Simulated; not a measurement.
# ESR parameters of MnSnB2O6 (Tusionite)

Aim: the g tensor that the resonance of MnSnB2O6 (Tusionite) should show and the anisotropy of its spins, with the hyperfine coupling at the magnetic ion.

Method: DFT, PBE+U, plane-wave PAW, PAW set soft_2, collinear spin, scalar-relativistic.

### Step 1. The structure

Symmetry: R-3, No. 148, trigonal system. Conventional cell: a = 4.781 Å, b = 4.781 Å, c = 15.381 Å, α = 90.00°, β = 90.00°, γ = 120.00°. Nearest to Sn lie 6 O at 2.06 Å. Nearest to Mn lie 6 O at 2.22 Å. Nearest to O lie 1 B at 1.38 Å and 1 Sn at 2.06 Å and 1 Mn at 2.22 Å. Nearest to B lie 3 O at 1.38 Å. Farther neighbours and most contacts between anions are not listed.

The structure is an entry of the Crystallography Open Database.

The primitive cell that is run holds one Mn ion, whose images are parallel to it.

### Step 2. The main run

One collinear run gives the spin density, also at the nuclei; a second pass then couples the two spin channels by spin-orbit coupling for several directions of the moment, which gives orbital moments and direction energies. U = 4 eV on Mn is meant to offset the tendency of semilocal functionals to spread the spin.

Input file input.yaml:

```yaml
crystal:
  lattice:
    - [2.3905, 1.3801558185, 5.127]
    - [-2.3905, 1.3801558185, 5.127]
    - [0.0, -2.760311637, 5.127]
  atoms:
    - { symbol: Sn, position: [0.5, 0.5, 0.5] }
    - { symbol: Mn, position: [0.0, 0.0, 0.0], spin: 5.0 }
    - { symbol: O, position: [0.5253, 0.2608, 0.9498] }
    - { symbol: O, position: [0.9498, 0.5253, 0.2608] }
    - { symbol: O, position: [0.2608, 0.9498, 0.5253] }
    - { symbol: O, position: [0.4747, 0.7392, 0.0502] }
    - { symbol: O, position: [0.0502, 0.4747, 0.7392] }
    - { symbol: O, position: [0.7392, 0.0502, 0.4747] }
    - { symbol: B, position: [0.2444, 0.2444, 0.2444] }
    - { symbol: B, position: [0.7556, 0.7556, 0.7556] }
magnetization:
  spin_polarized: true
kpoints:
  mp_grid: { grid: [5, 5, 5] }
scf:
  lower_state_search: "off"
  occupations: { method: fermi_dirac, width: 0.01 }
hamiltonian:
  xc: pbe
  hubbard: [{ species: Mn, l: d, u_eff: 4 }]
output:
  efg:
    contact_densities: true
    quadrupole_moments_barn: { Mn: 0.33, O: -0.02558, B: 0.04059 }
  forces: true
  eigenstates:
    nscf_kmesh: { grid: [5, 5, 5] }
    top_band: c54
    magnetocrystalline_anisotropy:
      directions:
# [... lines on directions and stored grids left out ...]
```

Run with:

```console
$ dft run input.yaml --threads 2 --pin off --max-ram 5120MiB --backend cpu --events-out ev --progress --plain --runs-dir out
```

Numbers of over 12 decimals in the logs are rounded to 6 here.

Output:

```text
[...]
Sn: output.efg is read without spin–orbit coupling, which moves field gradients at and beside such atoms by some per cent and up to a factor of two; PAW files take it under magnetization.noncollinear and magnetization.spin_orbit
Engine: dft, aarch64-unknown-linux-gnu
Pseudopotentials: kind: paw
Pseudopotential: Sn, paw, valence charge 14, recommended cutoff 420 eV (normal), Sn.paw
Pseudopotential: Mn, paw, valence charge 15, recommended cutoff 420 eV (normal), Mn.paw
Pseudopotential: O, paw, valence charge 6, recommended cutoff 420 eV (normal), O.paw
Pseudopotential: B, paw, valence charge 3, recommended cutoff 420 eV (normal), B.paw
Functional definition: PBE
  parameter kappa = 0.804
  parameter beta = 0.066725
  exchange = pbe_x(kappa = kappa, mu = beta*pi^2/3)
  correlation = pbe_c(beta = beta)
Crystal: 10 atoms, lattice volume = 101.492 Å³
Basis set: ecut = 420 eV, 1949 PW (Γ), exchange–correlation on 80×80×80 points (8 copies of the dense FFT grid, shifted against one another)
Bands: 48, of which v1, the nominal top of the filled ones, is band 36 counted from 1 (35 counted from 0)
Symmetry: 6 space group operations
Space group: R-3 (ITA 148), of the structure as read, at distance tolerance 4.7e-5 Å
Magnetic group: BNS 148.17 (UNI 1247), of the structure as read, at distance tolerance 4.7e-5 Å
k-points: 23 of 125
Non-local potential: Sn, projectors of the file, l = 0: 2, l = 1: 2, l = 2: 2, l = 3: 2
Non-local potential: Mn, projectors of the file, l = 0: 3, l = 1: 2, l = 2: 3, l = 3: 1
Non-local potential: O, projectors of the file, l = 0: 2, l = 1: 2, l = 2: 1
Non-local potential: B, projectors of the file, l = 0: 2, l = 1: 2, l = 2: 1
PAW form: soft (Blöchl's): semilocal exchange-correlation on the pseudo side does not see the compensation charge
PAW one-centre angular grid: Sn, 590 points (default); XC on 64 Gauss nodes
PAW one-centre angular grid: Mn, 590 points (default); XC on 64 Gauss nodes
PAW one-centre angular grid: O, 110 points (default); XC on 64 Gauss nodes
PAW one-centre angular grid: B, 110 points (default); XC on 64 Gauss nodes
Initial density: superposition of atomic densities (chi_scale 0.1, normalization cell, long waves kept (reshape's long-wave potential 0.09 eV rms))
Starting moments: Σ|m| = 5 μB on 1 of 10 sites
Initial wavefunctions: pseudopotential atomic-orbital guess
Functional: x = pbe(κ = 0.804, μ = 0.219515), c = pbe(β = 0.066725)
SCF iter   1: F=—  HF=-13649.638598 eV  |F-HF|=—  |Δ(HF+E_count)|=         —  Δρ=8.06e-2 (↑8.06e-2 ↓7.59e-2)  dr2=2.32e1  dr2_m=1.61e-1  M=5.000 μB ∫|m|=5.000 μB  β_m=0.30  ethr=3.10e-3  ⟨swp⟩=6.1  Hψ=8700  notcnv=0  defer=11
preconditioner: auto → Resta (q_TF=auto, 2.571 Å⁻¹)  ε∞=4.0  [insulator: Δε(μ)=0.573 eV  Ē_g=16.886 eV  σ=0.010 eV  W_gap=1.00  n_scr=28 (ndim 8)  ℏωp=29.3 eV  f_vac=0.000  D(μ)=0.00/eV (n_scr^D=0)  ε∞_Penn≈4.0]
spin=Collinear: Resta preconditioning applied to the charge; magnetization (m = ρ↑ − ρ↓) channel mixes plain (no charge-response kernel on spin).
SCF iter   2: F=—  HF=-13645.159861 eV  |F-HF|=—  |Δ(HF+E_count)|=    4.48e0  Δρ=3.95e-2 (↑3.95e-2 ↓3.18e-2)  dr2=4.59e0  dr2_m=5.96e-2  M=5.000 μB ∫|m|=5.001 μB  β_m=0.30  ethr=3.10e-3  ⟨swp⟩=3.0  Hψ=4675  notcnv=0  defer=309
Mixer restart at iter 2: flushing history
spin-set hold released at iteration 2 (the charge has settled, or the pull on large starting moments outlasts its swing): the magnetisation degrees of freedom join the quasi-Newton model from the next iteration; the mixer history was flushed
SCF iter   3: F=—  HF=-13644.318987 eV  |F-HF|=—  |Δ(HF+E_count)|=   8.41e-1  Δρ=2.47e-2 (↑2.47e-2 ↓2.20e-2)  dr2=1.93e0  dr2_m=1.56e-2  M=5.000 μB ∫|m|=5.002 μB  β_m=0.55  ethr=3.10e-3  ⟨swp⟩=3.5  Hψ=3758  notcnv=0  defer=314
SCF iter   4: F=—  HF=-13643.820880 eV  |F-HF|=—  |Δ(HF+E_count)|=   4.98e-1  Δρ=5.71e-3 (↑5.70e-3 ↓5.71e-3)  dr2=1.19e-1  dr2_m=6.03e-4  M=5.000 μB ∫|m|=5.007 μB  β_m=0.64  ethr=2.71e-3  ⟨swp⟩=3.3  Hψ=3827  notcnv=0  defer=291
SCF iter   5: F=—  HF=-13643.832538 eV  |F-HF|=—  |Δ(HF+E_count)|=   1.17e-2  Δρ=2.42e-3 (↑2.42e-3 ↓1.52e-3)  dr2=1.06e-2  dr2_m=5.43e-4  M=5.000 μB ∫|m|=5.009 μB  β_m=0.82  ethr=1.68e-4  ⟨swp⟩=3.3  Hψ=4108  notcnv=0  defer=247
SCF iter   6: F=—  HF=-13643.838109 eV  |F-HF|=—  |Δ(HF+E_count)|=   5.57e-3  Δρ=8.13e-4 (↑8.13e-4 ↓3.68e-4)  dr2=6.33e-4  dr2_m=1.18e-4  M=5.000 μB ∫|m|=5.009 μB  β_m=0.77  ethr=1.50e-5  ⟨swp⟩=3.0  Hψ=3850  notcnv=0  defer=247
SCF iter   7: F=—  HF=-13643.838227 eV  |F-HF|=—  |Δ(HF+E_count)|=   1.18e-4  Δρ=2.10e-4 (↑1.70e-4 ↓2.10e-4)  dr2=1.23e-4  dr2_m=3.25e-6  M=5.000 μB ∫|m|=5.009 μB  β_m=0.84  ethr=8.91e-7  ⟨swp⟩=2.0  Hψ=3879  notcnv=0  defer=247
SCF iter   8: F=—  HF=-13643.838345 eV  |F-HF|=—  |Δ(HF+E_count)|=   1.19e-4  Δρ=9.02e-5 (↑9.02e-5 ↓7.20e-5)  dr2=2.12e-5  dr2_m=2.70e-7  M=5.000 μB ∫|m|=5.009 μB  β_m=0.80  ethr=1.73e-7  ⟨swp⟩=2.0  Hψ=3915  notcnv=0  defer=247
SCF iter   9: F=—  HF=-13643.838364 eV  |F-HF|=—  |Δ(HF+E_count)|=   1.91e-5  Δρ=2.88e-5 (↑2.88e-5 ↓1.93e-5)  dr2=9.10e-7  dr2_m=3.41e-7  M=5.000 μB ∫|m|=5.009 μB  β_m=0.90  ethr=2.98e-8  ⟨swp⟩=2.0  Hψ=3842  notcnv=0  defer=247
iter 10 met the thresholds in force, and the SCF goes on: an eigenvalue changes by 0.64 meV, over its tolerance of 0.50 meV (output.eigenvalues, Limitations)
SCF iter  10: F=-13643.838366 eV  HF=-13643.838366 eV  |F-HF|=7.58e-8  |Δ(HF+E_count)|=   1.43e-6  Δρ=4.93e-6 (↑4.93e-6 ↓4.37e-6)  dr2=6.63e-8  dr2_m=7.32e-10  M=5.000 μB ∫|m|=5.009 μB  β_m=0.93  ethr=1.41e-10  ⟨swp⟩=15.9  Hψ=17375  notcnv=0
SCF iter  11: F=-13643.838366 eV  HF=-13643.838366 eV  |F-HF|=4.85e-9  |Δ(HF+E_count)|=   9.22e-8  Δρ=1.49e-6 (↑1.49e-6 ↓1.12e-6)  dr2=4.61e-9  dr2_m=3.99e-10  M=5.000 μB ∫|m|=5.009 μB  ethr=9.34e-11  ⟨swp⟩=7.0  Hψ=12925  notcnv=0
SCF 1 converged in 11 iterations: F = -13643.838366 eV  dr2 = 4.61e-9
  greatest PAW one-centre occupation: 1.004 electrons in one spin orbital (limit 2), on the Mn atom at site 1 (counted from 0), in its partial waves of l = 1
NSCF: frozen V_eff on 23 k-points
Magnetocrystalline anisotropy: 0 of 23 k-points coupled
Magnetocrystalline anisotropy: 23 of 23 k-points coupled
SCF converged after 11 iterations
an eigenvalue changed by more than its tolerance at an iteration that met the thresholds in force, so the SCF went on 1 time: the last check found none over its tolerance
Magnetization: 5.0000 μB (38.0000 up, 33.0000 down)
Absolute magnetization: 5.0086 μB (∫|ρ↑−ρ↓|, with the PAW one-centre terms)
Spin contamination: 0.0054 ħ² per cell (⟨S²⟩ above its minimum at these occupations)
Per-site moments (μB) at R_I (Å): [(0.00445482, 0.847820), (4.320105, 0.917688), (0.014323, 0.568136), (0.014323, 0.568136), (0.014323, 0.568136), (0.014323, 0.568136), (0.014323, 0.568136), (0.014323, 0.568136), (0.00337057, 0.568136), (0.00337057, 0.568136)]
Free energy (F): -13643.838366 eV
Harris-Foulkes:  -13643.838366 eV  (|F-HF|=4.85e-9)
Internal energy: -13643.838366 eV  (E = F + TS)
E sigma→0 (E₀):  -13643.838366 eV
Fermi energy:    9.485026 eV
[...]
--- Forces (eV/Å), atoms counted from 1 ---
  atom   1  Sn     0.00000000     0.00000000     0.00000000
  atom   2  Mn    -0.00000000     0.00000000    -0.00000000
  atom   3  O      0.21249207    -0.13046284     0.27341305
  atom   4  O      0.00673810     0.24925495     0.27341305
  atom   5  O     -0.21923017    -0.11879211     0.27341305
  atom   6  O     -0.21249207     0.13046284    -0.27341305
  atom   7  O     -0.00673810    -0.24925495    -0.27341305
  atom   8  O      0.21923017     0.11879211    -0.27341305
  atom   9  B      0.00000000    -0.00000000    -0.07020743
  atom  10  B     -0.00000000     0.00000000     0.07020743
  max |Σ_I F_I| component: 1.11e-16 eV/Å
--- PAW observables at the nuclei: V_zz in 10²¹ V/m², potentials from the cell's mean, atoms counted from 1 ---
  atom   1  Sn V_zz =    -1.846250   η = 0.0000   by run symmetry: allowed
            electrostatic potential = -8171.167640 V   contact ρ = 1236233.313699 e/Å³   contact ρ_s (e/Å³): all electrons +1.842913, valence +1.821685
  atom   2  Mn V_zz =    -2.009829   η = 0.0000   by run symmetry: allowed   C_q = -16.0372 MHz
            electrostatic potential = -3029.189852 V   contact ρ = 87775.894235 e/Å³   contact ρ_s (e/Å³): all electrons -4.689949, valence +5.141088
[...]
atom   5  O  V_zz =    -8.163654   η = 0.6969   by run symmetry: allowed   C_q = +5.0494 MHz
            electrostatic potential = -623.905061 V   contact ρ = 2155.329414 e/Å³   contact ρ_s (e/Å³): all electrons +0.394078, valence +0.412141
  atom   6  O  V_zz =    -8.163654   η = 0.6969   by run symmetry: allowed   C_q = +5.0494 MHz
            electrostatic potential = -623.905061 V   contact ρ = 2155.329414 e/Å³   contact ρ_s (e/Å³): all electrons +0.394078, valence +0.412141
  atom   7  O  V_zz =    -8.163654   η = 0.6969   by run symmetry: allowed   C_q = +5.0494 MHz
            electrostatic potential = -623.905061 V   contact ρ = 2155.329414 e/Å³   contact ρ_s (e/Å³): all electrons +0.394078, valence +0.412141
  atom   8  O  V_zz =    -8.163654   η = 0.6969   by run symmetry: allowed   C_q = +5.0494 MHz
            electrostatic potential = -623.905061 V   contact ρ = 2155.329414 e/Å³   contact ρ_s (e/Å³): all electrons +0.394078, valence +0.412141
[...]
--- Band table (eV; the first three rows and the last of 46) ---
[...]
Occupation matrices written to <dir>
```

Elapsed: 89 s, on 2 threads of Arm Neoverse V2, shared host; peak memory 0.72 GiB; 2.9 min of CPU time.

The cell carries 5.00 μB, S = 5/2 on each ion. Mn (atom 2) has 6 O at 2.22 Å round it and 4.32 μB in its sphere.

Energies and orbital moments by direction:

| direction | energy (meV) | orbital moment (μB) | on atom 2 (μB) |
| --- | --- | --- | --- |
| [1 0 0] | 0.0000 | -0.0005 | -0.0003 |
| [0 1 0] | 0.0000 | -0.0005 | -0.0003 |
| [0 0 1] | -0.0028 | -0.0007 | -0.0004 |
| [1 1 0] | 0.0000 | -0.0005 | -0.0003 |
| [1 0 1] | -0.0013 | -0.0006 | -0.0004 |
| [0 1 1] | -0.0014 | -0.0006 | -0.0004 |
| [1 1 1] | -0.0009 | -0.0006 | -0.0003 |

With g(n) = 2.0023 + L(n)/S, L and S summed over the cell's ions (S = 5/2), fitted to a symmetric tensor and averaged over the point group, the principal values are:

g = 2.0021, isotropic.

The direction energies per ion, fitted to a tensor and divided by S(S − 1/2), give D = -137 MHz.

Isotropic hyperfine couplings from the spin density at the nuclei:

| atom | nucleus | atoms with this value | A_iso (MHz) |
| --- | --- | --- | --- |
| 2 | ⁵⁵Mn | 1 | -153.5 |
| 1 | ¹¹⁹Sn | 1 | -91.4 |
| 3 | ¹⁷O | 6 | -7.1 |
| 9 | ¹¹B | 2 | 1.5 |

The ion's own value rests on core polarisation and comes out too small in this program at this level.

### Step 3. Levels and settings side by side

No level is known beforehand to be right for these quantities, so the functional, U and numerical settings are varied. All functionals run on PAW datasets made for PBE.

Times are on 2 threads of Arm Neoverse V2, shared host.

| run | mesh | time | moment (μB) | g₁ | g₂ | g₃ | D (MHz) | A_iso ⁵⁵Mn (MHz) | A_iso ¹¹⁹Sn (MHz) |
| --- | --- | --- | --- | --- | --- | --- | --- | --- | --- |
| PBE+U Mn 4 eV | 5×5×5 | 89 s | 5.00 | 2.0020 | 2.0021 | 2.0021 | -137 | -153.5 | -91.4 |
| PBE | 5×5×5 | 85 s | 5.00 | 2.0023 | 2.0025 | 2.0025 | 295 | -153.2 | -150.0 |
| LDA | 5×5×5 | 34 s | 5.00 | 2.0023 | 2.0026 | 2.0026 | 547 | -141.1 | -158.4 |
| PBE+U Mn 4 eV, cutoff 350 eV | 5×5×5 | 80 s | 5.00 | 2.0020 | 2.0021 | 2.0021 | -145 | -153.8 | -91.9 |
| PBEsol+U Mn 4 eV | 5×5×5 | 80 s | 5.00 | 2.0020 | 2.0021 | 2.0021 | -119 | -156.1 | -91.3 |

### Step 4. What goes wrong with a bad setting

One setting is now spoilt on purpose, to see whether the program objects and how far the results move.

Edit input.yaml of step 2 so:

```diff
@@ -7,3 +7,3 @@
     - { symbol: Sn, position: [0.5, 0.5, 0.5] }
-    - { symbol: Mn, position: [0.0, 0.0, 0.0], spin: 5.0 }
+    - { symbol: Mn, position: [0.0, 0.0, 0.0] }
     - { symbol: O, position: [0.5253, 0.2608, 0.9498] }
@@ -16,4 +16,2 @@
     - { symbol: B, position: [0.7556, 0.7556, 0.7556] }
-magnetization:
-  spin_polarized: true
 kpoints:
```

Output:

```text
Error: output.eigenstates.magnetocrystalline_anisotropy without magnetization.spin_polarized: true — the anisotropy couples the two spin channels of a collinear magnet, and this run has not two; drop magnetocrystalline_anisotropy, or run it on two channels (magnetization.spin_polarized: true, without noncollinear)
```

Run time: 0.02 s. Hardware: 2 threads; peak memory 0.032 GiB.

The program refused the input. The fault: without spin polarisation there is no moment, so no g shift or coupling. The fix: switch spin polarisation on, with start moments on the magnetic atoms.

### Step 5. What came out

| Property | Result |
| --- | --- |
| spin | S = 5/2 on Mn (as for Mn²⁺ high-spin d⁵), 6 O at 2.22 Å |
| g | 2.0021 (mean; the three values lie within 0.0002) |
| D | -137 MHz |
| A_iso on Mn, atom 2 | -153.5 MHz (⁵⁵Mn) |
| A_iso on Sn, atom 1 | -91.4 MHz (¹¹⁹Sn), unsettled: -158.4 to -91.3 over the runs |
| A_iso on O, atom 3 | -7.1 MHz (¹⁷O) |
| A_iso on B, atom 9 | 1.5 MHz (¹¹B) |

**Reading.** As a paramagnet of local spins, MnSnB2O6 (Tusionite) has S = 5/2 on each ion and g = 2.0021 (mean; the three values lie within 0.0002), with D = -137 MHz (PBE+U Mn 4 eV); the run puts the contact coupling on Mn at -153 MHz. The shift from the free-electron value is small, as for a half-filled shell without orbital momentum. The mean g shift is +0.000 at U = 0 eV and -0.000 at U = 4 eV. The run with cutoff 350 eV moves g by less than 0.0001. Over the levels the principal g values move by up to 0.0005. Over the levels whose D holds up it spans -137 MHz to +547 MHz. Orbital moments are counted in the atomic spheres alone. The contact coupling of a d ion comes from core polarisation, which the runs underestimate, at times by more than half, by the functional and perhaps by the program's treatment of the core; the orbital part of the hyperfine coupling isn't included. Contact couplings are scalar-relativistic, without spin-orbit terms, which matters on the heavy nuclei. The parallel pattern is a device, not a claim about the crystal's order. In it the couplings also hold the fields sent by neighbouring ions, which cancel in part in other patterns, so they aren't those of a dilute ion. In a concentrated magnet the direction energies also hold anisotropic exchange, and the dipolar anisotropy, which can be as large as this, is left out, so the crystal's easy axis can differ.

[Logs are printed without paths, hosts, clocks, repeated set-up lines and the standing remarks that a program may print on its own settings, such as how far it seeks lower states.]

[Hosts, paths, dates, database ids (printed as entryN), source tags and the programs' standing remarks are cut or masked in the printed files.]

[A later check with an all-electron program, on Mn²⁺ in one crystal, gave about the same coupling, so for Mn the shortfall against experiment is probably not the program's treatment of the core; other ions were not checked so.]
